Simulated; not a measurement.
## The valence band of GaSe as photoemission sees it

Aim: the valence spectrum of GaSe from He I to hard X-rays, and which orbitals make each feature.

Main program and level: unnamed code; DFT, PBEsol, plane-wave PAW, default files, scalar-relativistic, in the first sound run; inputs show where later runs differ.

The database entry behind the starting cell differs from later determinations by our own check (a about 0.4 % short), so it need not match the best structure at ambient conditions.

## (1) Set-up

The structure is hexagonal, space group P6_3/mmc (No. 194). Conventional cell: a = 3.742 Å, b = 3.742 Å, c = 15.919 Å, α = 90.00°, β = 90.00°, γ = 120.00°. Nearest to Se lie 3 Ga at 2.48 Å. Nearest to Ga lie 1 Ga at 2.32 Å and 3 Se at 2.48 Å. Farther neighbours and most contacts between anions are not listed.

Structure file:

```cif
data_structure
_symmetry_space_group_name_H-M 'P6_3/mmc'
_symmetry_Int_Tables_number 194
_cell_length_a 3.7420
_cell_length_b 3.7420
_cell_length_c 15.9190
_cell_angle_alpha 90.000
_cell_angle_beta 90.000
_cell_angle_gamma 120.000
_cell_volume 193.04
loop_
_atom_site_label
_atom_site_type_symbol
_atom_site_symmetry_multiplicity
_atom_site_Wyckoff_symbol
_atom_site_fract_x
_atom_site_fract_y
_atom_site_fract_z
_atom_site_occupancy
Se1 Se 4 f 0.66667 0.33333 0.40000 1
Ga1 Ga 4 f 0.66667 0.33333 0.82300 1
```

## (2) The base run

First the ground state, then the DOS by atom and shell, which the cross sections turn into spectra. The DOS is taken on a denser mesh than the density.

input.yaml reads:

```yaml
crystal:
  lattice:
    - [3.742, 0.0, 0.0]
    - [-1.871, 3.240667061, 0.0]
    - [0.0, 0.0, 15.919]
  atoms:
    - { symbol: Se, position: [0.6666666667, 0.3333333333, 0.4] }
    - { symbol: Se, position: [0.3333333333, 0.6666666667, 0.9] }
    - { symbol: Se, position: [0.6666666667, 0.3333333333, 0.1] }
    - { symbol: Se, position: [0.3333333333, 0.6666666667, 0.6] }
    - { symbol: Ga, position: [0.6666666667, 0.3333333333, 0.823] }
    - { symbol: Ga, position: [0.3333333333, 0.6666666667, 0.323] }
    - { symbol: Ga, position: [0.6666666667, 0.3333333333, 0.677] }
    - { symbol: Ga, position: [0.3333333333, 0.6666666667, 0.177] }
kpoints:
  mp_grid: { grid: [6, 6, 2] }
  band_path:
    path:
      - [[0.0, 0.0, 0.0], [0.5, 0.0, 0.0], [0.333333, 0.333333, 0.0], [0.0, 0.0, 0.0], [0.0, 0.0, 0.5], [0.5, 0.0, 0.5], [0.333333, 0.333333, 0.5], [0.0, 0.0, 0.5]]
      - [[0.5, 0.0, 0.5], [0.5, 0.0, 0.0]]
      - [[0.333333, 0.333333, 0.5], [0.333333, 0.333333, 0.0]]
    npoints: 10
scf:
  occupations: { method: fermi_dirac, width: 0.02 }
  n_extra_bands: 20
hamiltonian:
  xc: pbesol
  pseudopotentials: { kind: paw }
output:
  forces: true
  stress: true
  dos:
    projected: true
    de: 0.05
    e_range: [-30, 12]
    nscf_kmesh: { grid: [12, 12, 4] }
  fatbands: true
  write_density: true
  write_potential: true
  elf: true
  volumetric_format: npy
```

On the command line:

```bash
$ dft run input.yaml --threads 4 --pin off --max-ram 8192MiB --backend cpu --events-out ev --progress --plain --runs-dir out
```

Numbers of over 12 decimals in the logs are rounded to 6 here.

Log:

```text
scf.n_extra_bands = 20 over 58 filled bands (N_el = 116.0): the run solves 78 bands
Engine: dft, aarch64-unknown-linux-gnu
Pseudopotentials: kind: paw
Pseudopotential: Se, paw, valence charge 16, recommended cutoff 420 eV (normal), Se.paw
Pseudopotential: Ga, paw, valence charge 13, recommended cutoff 420 eV (normal), Ga.paw
Functional definition: PBEsol
  exchange = pbesol_x
  correlation = pbesol_c
Crystal: 8 atoms, lattice volume = 193.043 Å³
Basis set: ecut = 420 eV, 3797 PW (Γ), exchange–correlation on 54×54×216 points (8 copies of the dense FFT grid, shifted against one another)
Bands: 78, of which v1, the nominal top of the filled ones, is band 58 counted from 1 (57 counted from 0)
Symmetry: 24 space group operations
Space group: P63/mmc (ITA 194), of the structure as read, at distance tolerance 5.8e-5 Å
k-points: 14 of 72
Non-local potential: Se, projectors of the file, l = 0: 2, l = 1: 2, l = 2: 3, l = 3: 1
Non-local potential: Ga, projectors of the file, l = 0: 2, l = 1: 2, l = 2: 3, l = 3: 1
PAW form: soft (Blöchl's): semilocal exchange-correlation on the pseudo side does not see the compensation charge
PAW frozen core: Se, regenerated for the run's functional, and the local potential with it (the file was generated under x = pbe(κ = 0.804, μ = 0.219515), c = pbe(β = 0.066725))
PAW frozen core: Ga, regenerated for the run's functional, and the local potential with it (the file was generated under x = pbe(κ = 0.804, μ = 0.219515), c = pbe(β = 0.066725))
PAW one-centre angular grid: Se, 590 points (default); XC on 64 Gauss nodes
PAW one-centre angular grid: Ga, 590 points (default); XC on 64 Gauss nodes
Initial density: superposition of atomic densities (neutral atoms: chi_scale 0, normalization atom), corrected by the library's trained network
Initial wavefunctions: pseudopotential atomic-orbital guess
Functional: x = pbesol(κ = 0.804, μ = 0.123457), c = pbesol(β = 0.046)
SCF iter   1: F=—  HF=-36673.934017 eV  |F-HF|=—  |Δ(HF+E_count)|=         —  Δρ=2.79e-3  dr2=1.64e-2  ethr=1.77e-3  ⟨swp⟩=6.0  Hψ=4376  notcnv=0  defer=10
preconditioner: auto → Resta (q_TF=auto, 2.506 Å⁻¹)  ε∞=3.1  [insulator: Δε(μ)=1.107 eV  Ē_g=16.270 eV  σ=0.020 eV  W_gap=1.00  n_scr=66 (ndim 8)  ℏωp=23.3 eV  f_vac=0.088  D(μ)=0.00/eV (n_scr^D=0)  ε∞_Penn≈3.1]
SCF iter   2: F=—  HF=-36673.929021 eV  |F-HF|=—  |Δ(HF+E_count)|=   5.00e-3  Δρ=1.16e-3  dr2=2.88e-3  ethr=1.41e-5  ⟨swp⟩=2.0  Hψ=1869  notcnv=0  defer=203
SCF iter   3: F=—  HF=-36673.928892 eV  |F-HF|=—  |Δ(HF+E_count)|=   1.29e-4  Δρ=5.72e-4  dr2=6.62e-4  ethr=2.48e-6  ⟨swp⟩=2.0  Hψ=1400  notcnv=0  defer=203
SCF iter   4: F=—  HF=-36673.928950 eV  |F-HF|=—  |Δ(HF+E_count)|=   5.79e-5  Δρ=1.67e-4  dr2=7.58e-5  ethr=5.71e-7  ⟨swp⟩=2.0  Hψ=1421  notcnv=0  defer=203
SCF iter   5: F=—  HF=-36673.928993 eV  |F-HF|=—  |Δ(HF+E_count)|=   4.34e-5  Δρ=6.96e-5  dr2=1.04e-5  ethr=6.53e-8  ⟨swp⟩=2.0  Hψ=1421  notcnv=0  defer=203
SCF iter   6: F=—  HF=-36673.929001 eV  |F-HF|=—  |Δ(HF+E_count)|=   7.94e-6  Δρ=1.89e-5  dr2=8.24e-7  ethr=8.98e-9  ⟨swp⟩=2.6  Hψ=1456  notcnv=0  defer=203
SCF iter   7: F=-36673.929002 eV  HF=-36673.929002 eV  |F-HF|=7.69e-8  |Δ(HF+E_count)|=   9.95e-7  Δρ=4.10e-6  dr2=3.92e-8  ethr=8.62e-11  ⟨swp⟩=11.0  Hψ=7754  notcnv=0
SCF 1 converged in 7 iterations: F = -36673.929002 eV  dr2 = 3.92e-8
  greatest PAW one-centre occupation: 1.000 electrons in one spin orbital (limit 2), on the Se atom at site 3 (counted from 0), in its partial waves of l = 2
NSCF: frozen V_eff on 93 k-points
NSCF: frozen V_eff on 57 k-points
SCF converged after 7 iterations
Free energy (F): -36673.929002 eV
Harris-Foulkes:  -36673.929002 eV  (|F-HF|=7.69e-8)
Internal energy: -36673.929002 eV  (E = F + TS)
E sigma→0 (E₀):  -36673.929002 eV
Fermi energy:    7.845697 eV
--- Per-component energies (eV) ---
  E_band       = -1859.541930
  E_kinetic    = 936.423872
  E_local      = -18721.676999  (includes V_loc(G=0)·N_el)
  E_nonlocal   = -668.314543
  E_hartree    = 8994.126548
  E_xc         = -687.258798
  E_vxc        = -624.397998  (∫ρ·V_xc dr)
  E_paw        = -15266.971350  (= ΣΔE_a)
  E_vpaw       = -769.833187  (= ΣTr[D̂ρ^β])
  E_aug_tail   = -0.002860  (compensation charges beyond the density's cutoff)
  E_ewald      = -11267.740585
  E_core_change = 7.485713  (= ΣΔE_core)
  E_smearing   = -0.000000  (= −TS)
  E_closure    = 0.000000  (closes the sum)
  Σ components = -36673.929002   (vs F -36673.929002, Δ=0.00e0)
--- Forces (eV/Å), atoms counted from 1 ---
  atom   1  Se    -0.00000000    -0.00000000    -0.41655620
  atom   2  Se     0.00000000    -0.00000000    -0.41655620
  atom   3  Se    -0.00000000    -0.00000000     0.41655620
  atom   4  Se    -0.00000000     0.00000000     0.41655620
  atom   5  Ga     0.00000000    -0.00000000     1.23885385
  atom   6  Ga     0.00000000     0.00000000     1.23885385
  atom   7  Ga     0.00000000     0.00000000    -1.23885385
  atom   8  Ga    -0.00000000    -0.00000000    -1.23885385
  max |Σ_I F_I| component: 1.04e-17 eV/Å
--- Stress (GPa, compression-positive) ---
       -0.827558       0.000000       0.000000
        0.000000      -0.827558       0.000000
        0.000000       0.000000       2.030929
  P = ⅓ Tr σ = 0.1253 GPa (1.253 kbar)
--- Band table (eV; the first three rows and the last of 14) ---
  k-point 0: bands = [... 54 lower, 6.2422, 6.3848, 6.3848, 7.2916, 8.4024, 9.4505, 9.6986, 9.7764, ... 16 higher]
  k-point 1: bands = [... 54 lower, 6.3408, 6.3408, 6.3949, 6.3949, 9.0589, 9.0589, 9.7351, 9.7351, ... 16 higher]
  k-point 2: bands = [... 54 lower, 5.8481, 6.0335, 6.0455, 6.9794, 9.7253, 9.7659, 10.0779, 10.1207, ... 16 higher]
  k-point 13: bands = [... 54 lower, 4.5650, 4.5650, 5.3803, 5.3803, 8.8090, 8.8090, 9.8830, 9.8830, ... 16 higher]
```

It took 24 s on 4 threads of Arm Neoverse V2, shared host; peak memory 1.1 GiB.

Reading the cycles: dr2 is the Hartree energy of the density residual (eV), the measure of convergence; HF is the Harris–Foulkes estimate of the energy, which meets the free energy F at convergence.

This step gave:

- free energy: -36673.9290 eV
- Fermi energy: 7.846 eV
- symmetry operations: 24
- pressure: 0.1253 GPa
- gap on the k-mesh: 1.111 eV
- zero of energy: valence-band maximum
- share of occupied states in no projected shell: 0.0028 of the occupied states in the window
- gap on the path: 1.111 eV
- least direct gap on the path: 1.111 eV
- valence top on path: 0 eV

Electronic bands along the path, in eV, zero at the valence-band maximum; v1 is the highest filled band, c1 the lowest empty one:

```tsv
point	v4	v3	v2	v1	c1	c2	c3	c4
Γ	-1.05	-0.91	-0.91	0.00	1.11	2.16	2.41	2.48
halfway	-1.77	-1.57	-1.24	-0.80	1.75	2.35	2.43	2.57
M	-2.31	-2.15	-2.09	-1.94	1.18	1.21	1.84	2.04
halfway	-2.56	-2.52	-2.00	-1.95	1.86	1.90	2.04	2.81
K	-2.33	-2.33	-2.17	-2.17	1.25	1.87	2.81	2.81
halfway	-2.20	-2.00	-1.18	-0.98	2.39	2.79	2.82	3.15
Γ	-1.05	-0.91	-0.91	0.00	1.11	2.16	2.41	2.48
halfway	-1.00	-0.92	-0.92	-0.32	1.37	2.06	2.42	2.47
A	-0.95	-0.95	-0.90	-0.90	1.77	1.77	2.44	2.44
halfway	-1.64	-1.64	-0.92	-0.92	1.98	1.98	2.53	2.53
L	-2.23	-2.23	-2.17	-2.17	1.44	1.44	1.67	1.67
halfway	-2.39	-2.39	-2.04	-2.04	1.89	1.89	2.33	2.33
H	-2.73	-2.73	-1.91	-1.91	1.52	1.52	2.59	2.59
halfway	-2.28	-2.28	-1.01	-1.01	2.59	2.59	2.99	2.99
A	-0.95	-0.95	-0.90	-0.90	1.77	1.77	2.44	2.44
jump to L	-2.23	-2.23	-2.17	-2.17	1.44	1.44	1.67	1.67
halfway	-2.25	-2.24	-2.11	-2.01	1.22	1.38	1.72	1.93
M	-2.31	-2.15	-2.09	-1.94	1.18	1.21	1.84	2.04
jump to H	-2.73	-2.73	-1.91	-1.91	1.52	1.52	2.59	2.59
halfway	-2.55	-2.55	-2.00	-2.00	1.32	1.75	2.69	2.69
K	-2.33	-2.33	-2.17	-2.17	1.25	1.87	2.81	2.81
```

Of the projections kept (Se s, Se p, Ga s, Ga p, not projected), the largest for each band there; the rest of the weight can lie on other orbitals:

```tsv
point	v4	v3	v2	v1	c1	c2	c3	c4
Γ	Se p 0.91	Se p 0.90	Se p 0.90	Se p 0.75	Ga s 0.36	Se p 0.37	Ga p 0.42	Ga p 0.49
M	Se p 0.81	Se p 0.79	Se p 0.79	Se p 0.53	Ga s 0.49	Ga p 0.50	Ga p 0.46	Ga s 0.40
K	Ga p 0.49	Ga p 0.49	Se p 0.86	Se p 0.86	Ga p 0.52	Ga p 0.53	Ga s 0.53	Ga s 0.53
Γ	Se p 0.91	Se p 0.90	Se p 0.90	Se p 0.75	Ga s 0.36	Se p 0.37	Ga p 0.42	Ga p 0.49
A	Se p 0.90	Se p 0.90	Se p 0.68	Se p 0.68	Se p 0.31	Se p 0.31	Ga p 0.45	Ga p 0.45
L	Se p 0.57	Se p 0.57	Se p 0.79	Se p 0.79	Ga p 0.36	Ga p 0.36	Se p 0.35	Se p 0.35
```

The DOS has structure finer than the step of the table below, so its rows give means over 1 eV, whole bins alone (the curve runs from -16.7 to 8.63 eV). Peaks (eV: height): total -15.2: 68.2, -15.0: 91.7, -14.6: 34.2; Se 4p -7.4: 2.55, -6.2: 2.94, -4.2: 3.99, -2.1: 8.15; Ga 4p 1.9: 2.49, 3.8: 4.13, 4.5: 4.85, 6.6: 2.39; Se 4s -15.1: 2.38, -12.5: 7.69, -7.0: 1.09; Ga 4s -7.4: 5.32, -7.0: 3.85, -6.2: 2.02, 2.5: 2.33.

The DOS by E, zero at the valence-band maximum; means over each step; values in states/eV/cell:

```tsv
E (eV)	total	Se 4p	Ga 4p	Se 4s	Ga 4s	Ga 3d
-16	0	0	0	0	0	0
-15	39.5	0.0972	0.133	0.581	0.0576	38.6
-14	1.64	0.0185	0.155	0.693	0.182	0.586
-13	5.40	0.0667	0.855	3.65	0.326	0.488
-12	1.48	0.00541	0.203	1.10	0.0220	0.148
-11	0	0	0	0	0	0
-10	0	0	0	0	0	0
-9	0	0	0	0	0	0
-8	0.148	0.0471	0.00793	0.00275	0.0880	8.4e-4
-7	3.86	0.929	0.499	0.315	2.07	0.0206
-6	2.31	1.14	0.339	0.0729	0.737	0.00610
-5	1.22	0.628	0.106	0.120	0.353	0.00507
-4	4.33	2.58	1.30	0.130	0.267	0.0149
-3	5.61	3.98	1.32	0.0825	0.164	0.0255
-2	7.75	5.63	1.69	0.117	0.215	0.0362
-1	2.58	1.88	0.521	0.0296	0.0998	0.0126
0	0.198	0.142	0.0385	0.00355	0.00966	8.9e-4
1	0.334	0.103	0.135	0.0216	0.0498	0.00116
2	4.87	1.67	1.70	0.219	0.955	0.0140
3	3.25	1.08	0.846	0.123	0.983	0.00419
4	5.99	1.13	3.43	0.224	0.308	0.00913
5	5.18	0.998	2.70	0.160	0.319	0.00505
6	2.60	0.289	1.43	0.0585	0.115	0.00159
7	5.55	0.423	1.87	0.0885	0.106	0.00222
8	5.19	0.277	1.05	0.0609	0.112	0.00212
```

Simulated valence spectra by photon energy, shown to 13 eV, since a deeper line would dwarf them at some energies; the 100 % can be that line's tail at the edge; this run's widths, added to any smearing of the DOS itself: Gaussian 0.15 eV, Lorentzian 0.2 eV. Intensity against binding energy, zero at the valence-band maximum; values in % of the maximum within 13 eV:

```tsv
binding energy (eV)	21.2 eV	60 eV	1486.7 eV	5414.7 eV	9251.7 eV
-1.0	0.788	0.381	0.633	0.316	0.222
-0.5	1.22	0.490	0.931	0.470	0.326
0.0	3.04	0.898	2.15	1.10	0.754
0.5	10.7	2.64	7.34	3.83	2.62
1.0	30.9	6.75	20.5	10.4	6.95
1.5	51.8	11.0	34.1	17.3	11.4
2.0	95.6	19.8	62.7	31.9	21.1
2.5	86.0	17.9	56.5	28.7	19.0
3.0	62.4	13.5	41.5	21.2	14.2
3.5	39.8	9.02	27.0	13.9	9.36
4.0	49.2	13.0	35.8	19.8	14.1
4.5	24.5	10.00	21.3	13.8	11.0
5.0	10.5	6.54	11.3	8.30	7.10
5.5	11.4	7.32	12.4	9.16	7.84
6.0	21.2	12.7	22.2	16.1	13.6
6.5	8.08	6.38	9.84	7.45	6.48
7.0	17.9	30.4	39.9	36.7	34.4
7.5	13.7	19.3	25.1	22.1	20.3
8.0	1.46	2.73	2.87	2.20	1.99
8.5	0.680	1.90	1.59	1.02	0.906
9.0	0.442	1.87	1.33	0.739	0.654
9.5	0.325	2.08	1.33	0.681	0.603
10.0	0.255	2.47	1.50	0.741	0.664
10.5	0.208	3.09	1.84	0.934	0.851
11.0	0.175	4.13	2.51	1.38	1.29
11.5	-	6.17	4.04	2.61	2.50
12.0	-	13.7	11.0	9.22	9.08
12.5	-	94.5	94.4	94.4	94.4
```

Maxima picked by a test of local sharpness, so broad peaks and shoulders can be missing; peaks within 0.45 eV of a curve's cut are left out. Valence peaks, by row:

```tsv
photon energy (eV)	binding energy (eV)	height (% of the maximum within 13 eV)	main shell	its share (%)
21.2	7.295	22.15	Se 4p	93.66
21.2	6.145	26.08	Se 4p	94.5
21.2	4.095	50.29	Se 4p	91.47
21.2	2.095	100	Se 4p	95.18
60	14.89	2018	Ga 3d	99.56
60	12.59	100	Se 4s	64.46
60	7.245	32.68	Ga 4s	71.54
60	7.095	33.2	Ga 4s	66.14
60	6.145	15.21	Ga 4s	60.86
60	4.095	13.5	Se 4p	51.04
60	2.095	20.63	Se 4p	69.09
1487	14.89	834.9	Ga 3d	98.51
1487	12.54	100	Se 4s	81.53
1487	7.245	42.9	Ga 4s	55.2
1487	7.095	43.62	Ga 4s	50.99
1487	6.145	26.92	Se 4p	53.63
1487	4.095	36.96	Se 4p	72.92
1487	2.095	65.46	Se 4p	85.19
5415	14.94	92.36	Ga 3d	81.91
5415	12.54	100	Se 4s	95.37
5415	7.095	39.88	Ga 4s	61.64
5415	6.145	19.4	Ga 4s	53.44
5415	4.095	20.59	Se 4p	62.11
5415	2.095	33.2	Se 4p	79.68
9252	15.04	43.71	Ga 3d	48.66
9252	12.54	100	Se 4s	96.81
9252	7.095	37.32	Ga 4s	64.99
9252	6.145	16.33	Ga 4s	62.64
9252	4.095	14.79	Se 4p	52.47
9252	2.095	21.93	Se 4p	73.24
```

Shapes are the site's partial DOS without matrix elements, which overweights lines from ligand s bands. Intensity against emission energy less the core level's binding energy, zero at the valence-band maximum; read off at these points; 7 of 10 lines; values in % of the unpolarised maximum:

```tsv
emission energy less the core level's binding energy (eV)	Se K-beta valence	Se K-beta valence, E along x	Se K-beta valence, E along y	Se K-beta valence, E along z	Se L3-N1	Ga K-beta valence	Ga K-beta valence, E along x
-16.0	2.08	2.06	2.06	2.13	8.03	6.75	6.76
-15.0	2.86	2.86	2.86	2.85	22.9	13.0	13.0
-14.0	3.19	3.26	3.26	3.07	40.1	22.8	22.5
-13.0	3.57	3.69	3.69	3.31	93.4	36.6	39.7
-12.0	3.86	4.01	4.01	3.55	51.3	25.3	29.0
-11.0	4.61	4.82	4.82	4.18	11.9	12.1	12.6
-10.0	6.27	6.68	6.68	5.46	5.18	9.00	8.03
-9.0	9.67	10.6	10.6	7.87	3.38	10.5	7.71
-8.0	17.0	19.2	19.2	12.8	4.22	18.2	10.7
-7.0	27.2	30.8	30.8	19.9	9.04	31.9	16.2
-6.0	35.8	40.0	40.0	27.3	5.20	35.9	22.4
-5.0	48.0	48.7	48.7	46.8	5.33	47.3	40.2
-4.0	71.0	67.9	67.9	77.3	5.24	79.4	76.3
-3.0	93.8	87.8	87.8	106	4.17	96.5	96.2
-2.5	99.8	92.1	92.1	115	4.33	99.9	97.2
-2.4	99.9	92.0	92.0	116	4.34	99.7	96.1
-2.0	96.2	87.8	87.8	113	4.05	93.8	86.3
-1.0	64.3	56.6	56.6	79.9	1.99	56.3	45.1
0.0	33.0	27.9	27.9	43.3	0.876	25.5	19.6
1.0	17.3	14.8	14.8	22.1	0.491	12.5	10.1
```

The broadened DOS, unweighted empty DOS by E, zero at the valence-band maximum; read off at these points:

```tsv
E (eV)	broadened DOS, unweighted empty DOS (states/eV/cell)
0.50	2.6e-4
1.00	0.147
1.50	2.23
2.00	5.11
2.43	5.75
2.50	5.68
3.00	3.03
3.50	3.29
4.00	6.23
4.50	7.06
5.00	5.13
5.50	2.05
6.00	2.58
6.50	4.83
6.93	5.77
7.00	5.71
7.50	5.03
8.00	4.80
```

Valence density in the ac plane at fractional y = 0.333, with atoms of Se and Ga within 0.2 Å of it. It is the smooth field of the valence electrons, not physical close to the nuclei.

Ten steps, logarithmic in the rise over the least value, from '_' (0 e/Å³) to '@' (29 e/Å³), each cell a mean:
```
____________________________
__........__________________
............................
............::--**%%##==::..
__________..::==##@@%%++::..
____________....::::::::..__
____________..::--====::..__
__________..::==%%@@@@++::..
..............::==**++--....
............______________..
____..______________________
____________________________
______________..........____
__________..::--**####==::..
..______....::++%%@@@@**--::
..............::------::::..
____..______________________
____________________________
____________________________
__........____............__
....____....::--==++++--::..
..________..--++%%@@@@**--::
____________..::==++++--::..
__________________..________
```
Columns run along a (3.7 Å), rows up along c (15.9 Å). Atoms in or near the plane, at fractional coordinates: Se at (0.67, 0.40), Se at (0.67, 0.10), Ga at (0.67, 0.82), Ga at (0.67, 0.68).

Electrostatic potential energy in the ac plane at fractional y = 0.333, with atoms of Se and Ga within 0.2 Å of it. With pseudopotentials it is smooth inside the atoms' cores, unlike the true potential.

Ten even steps from '0' (-16 eV) to '9' (12 eV), each cell a mean:
```
99999999999999
88788999999999
87677887656778
88888741000036
89998730000026
99999876434578
89999864212357
88998730000015
88888752100247
87667888877888
98888999999999
99999999999999
99999998777889
99999842233236
88988721455215
87777774323467
87777889999998
88888999999999
88888899999999
77667888878888
88778752222247
89998721455215
99999863222357
99999999988999
```
Columns run along a (3.7 Å; values clipped at the 3rd and 97th percentile), rows up along c (15.9 Å). Atoms in or near the plane, at fractional coordinates: Se at (0.67, 0.40), Se at (0.67, 0.10), Ga at (0.67, 0.82), Ga at (0.67, 0.68).

(Part 1 of 4 ends here.)

[Logs are printed without paths, hosts, clocks, repeated set-up lines and the standing remarks that a program may print on its own settings, such as how far it seeks lower states.]

[Hosts, paths, dates, database ids (printed as entryN), source tags and the programs' standing remarks are cut or masked in the printed files.]

[Maps of the electrostatic potential energy from the program leave out the sawtooth potential of an applied field or a dipole correction, so their vacuum need not be flat; work functions include it.]

[Peak lists hold at most the 14 tallest peaks of each spectrum; further lines can be left out.]
